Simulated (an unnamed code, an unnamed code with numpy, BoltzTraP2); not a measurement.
# Strain and the band edges of AgCl, part 2 of 2

Aim: how do the band edges of AgCl move and split under small strains?

unnamed code; DFT PBEsol, scalar-relativistic, plane waves, PAW.

So far. Step 5 (Strained cell: uniform, -0.5 %): The pressure is 5.42 GPa.

The database entry behind the starting cell lists a pressure of 8.6 GPa, so it need not match the best structure at ambient conditions.

**10. Strained cell: along z, +0.5 % (continued)**

From the run's Fermi level; bands 1 to 26 are filled. Levels at the listed points:

```
 k1  k2   k3  band 24 (eV)  band 25 (eV)  band 26 (eV)  band 27 (eV)  band 28 (eV)  band 29 (eV)
  0   0    0        -2.071        -1.983        -1.978        0.3056         2.355         7.479
0.5   0  0.5       -0.8932       -0.4418       -0.3056          2.55         4.293         5.567
```

**11. Strained cell: along z, -0.5 %**

The cell differs from the one that the last finished run ended in (c 5.268 → 5.218 Å).

Input file input.yaml:

```yaml
crystal:
  lattice:
    - [3.53, 0.0, 0.0]
    - [0.0, 4.011, 0.0]
    - [-0.972551, 0.0, 5.126248955]
  atoms:
    - { symbol: Ag, position: [0.1393215049, 0.25, 0.200159531] }
    - { symbol: Ag, position: [0.8606784951, 0.75, 0.799840469] }
    - { symbol: Cl, position: [0.3267147774, 0.25, 0.7261836176] }
    - { symbol: Cl, position: [0.6732852226, 0.75, 0.2738163824] }
kpoints:
  mp_grid: { grid: [6, 6, 4] }
hamiltonian:
  xc: pbesol
scf:
  occupations: { method: gaussian, width: 0.01 }
  n_extra_bands: 7
output:
  forces: true
  stress: true
  eigenvalues: true
  eigenstates: { kpoints: [[0.0, 0.0, 0.0], [0.5, 0.0, 0.5]] }
  write_potential: true
  volumetric_format: npy
relax:
  adjacent_minimum: "off"
  f_tol: 0.002
  max_steps: 30
```

Run with:

```bash
dft run input.yaml --threads 2 --pin off --max-ram 5120MiB --backend cpu --events-out ev --progress --plain --runs-dir out
```

Run time: 13 s. Hardware: 2 threads of Intel Xeon Platinum 8375C at 2.90GHz (Ice Lake), shared host; peak memory 0.45 GiB.

From the run's Fermi level; bands 1 to 26 are filled. Levels at the listed points:

```
 k1  k2   k3  band 24 (eV)  band 25 (eV)  band 26 (eV)  band 27 (eV)  band 28 (eV)  band 29 (eV)
  0   0    0        -2.062        -1.975        -1.952        0.3194         2.383          7.44
0.5   0  0.5       -0.8966       -0.4647       -0.3194         2.542         4.326          5.59
```

**12. Deformation potentials**

Levels of different cells share no zero. Differences between bands need none; single edges are taken against the potential at the nuclei and a deep semicore band.

This step: DFT PBEsol, scalar-relativistic, plane waves, PAW (unnamed code with numpy post-processing).

Numbers from this step:

| Property | Result |
| --- | --- |
| modulus for uniform scaling (Voigt) | 77.6 GPa |
| conduction volume potential | -3.896 eV, from the deepest semicore band |
| valence volume potential | -3.744 eV, from the deepest semicore band |
| longitudinal constants | 86.1, 98.2, 99.4 GPa, along x, y and z of the run's Cartesian frame, ions relaxed |
| effective acoustic potentials | 3.93, 4.3 eV, electrons and holes, as the scattering model takes them: the volume part, with a shear part where a uniaxial potential or b and d were obtained; below cubic symmetry the r.m.s. over the strain directions that were run, each counted once |
| volume deformation potential of the gap | -0.152 eV, dE_gap/dlnV |

Central differences at +-0.005; hydro per unit volume strain; mean over a degenerate set; potential at the nuclei: smooth potential under a Gaussian of 0.2 Å, mean over atoms; neither reference gives absolute potentials. Deformation, by row:

```
strain        band  point  kx (Å⁻¹)  ky (Å⁻¹)  kz (Å⁻¹)  dE/d(strain), from the electrostatic potential at the nuclei (eV)  the same from the deepest semicore band (eV)  lowest branch less the mean (eV)  highest branch less the mean (eV)
 hydro  conduction      Γ         0         0         0                                                              -3.64                                        -3.896                                 -                                  -
 hydro     valence      A     -0.89         0     0.442                                                             -3.488                                        -3.744                                 -                                  -
    xx  conduction      Γ         0         0         0                                                             -3.191                                        -3.493                                 -                                  -
    xx     valence      A     -0.89         0     0.442                                                             -5.241                                        -5.542                                 -                                  -
    yy  conduction      Γ         0         0         0                                                             -4.543                                        -4.635                                 -                                  -
    yy     valence      A     -0.89         0     0.442                                                             -4.823                                        -4.915                                 -                                  -
    zz  conduction      Γ         0         0         0                                                             -3.178                                        -3.554                                 -                                  -
    zz     valence      A     -0.89         0     0.442                                                             -0.406                                        -0.782                                 -                                  -
```

One per cent more volume, by uniform scaling, moves the gap of 0.62 eV by -2 meV.

**13. Results**

| Property | Result |
| --- | --- |
| modulus for uniform scaling (Voigt) | 77.6 GPa |
| conduction volume potential | -3.896 eV, from the deepest semicore band |
| valence volume potential | -3.744 eV, from the deepest semicore band |
| longitudinal constants | 86.1, 98.2, 99.4 GPa, along x, y and z of the run's Cartesian frame, ions relaxed |
| effective acoustic potentials | 3.93, 4.3 eV, electrons and holes, as the scattering model takes them: the volume part, with a shear part where a uniaxial potential or b and d were obtained; below cubic symmetry the r.m.s. over the strain directions that were run, each counted once |
| volume deformation potential of the gap | -0.152 eV, dE_gap/dlnV |

**Reading.** The gap changes by -0.15 eV per unit of uniform volume strain; no pressure coefficient is given, since the simple scheme used here fails for monoclinic and triclinic cells, for very soft cells and where levels near the edge can cross. The gap hardly moves with uniform scaling of the cell. Differences between bands need no reference. Shifts of a single edge depend on the reference, and neither one used here is absolute. Spin–orbit coupling is left out, which can shift and split bands of the heavier elements. The cell is held at the given size, where this functional leaves a pressure of 4.2 GPa; gaps, masses and elastic constants belong to that cell.

[Launcher and loader lines and one remark on files are left out of these logs.]

[Logs are printed without paths, hosts, clocks, repeated set-up lines and the standing remarks that a program may print on its own settings, such as how far it seeks lower states.]

[Hosts, paths, dates, database ids (printed as entryN), source tags and the programs' standing remarks are cut or masked in the printed files.]
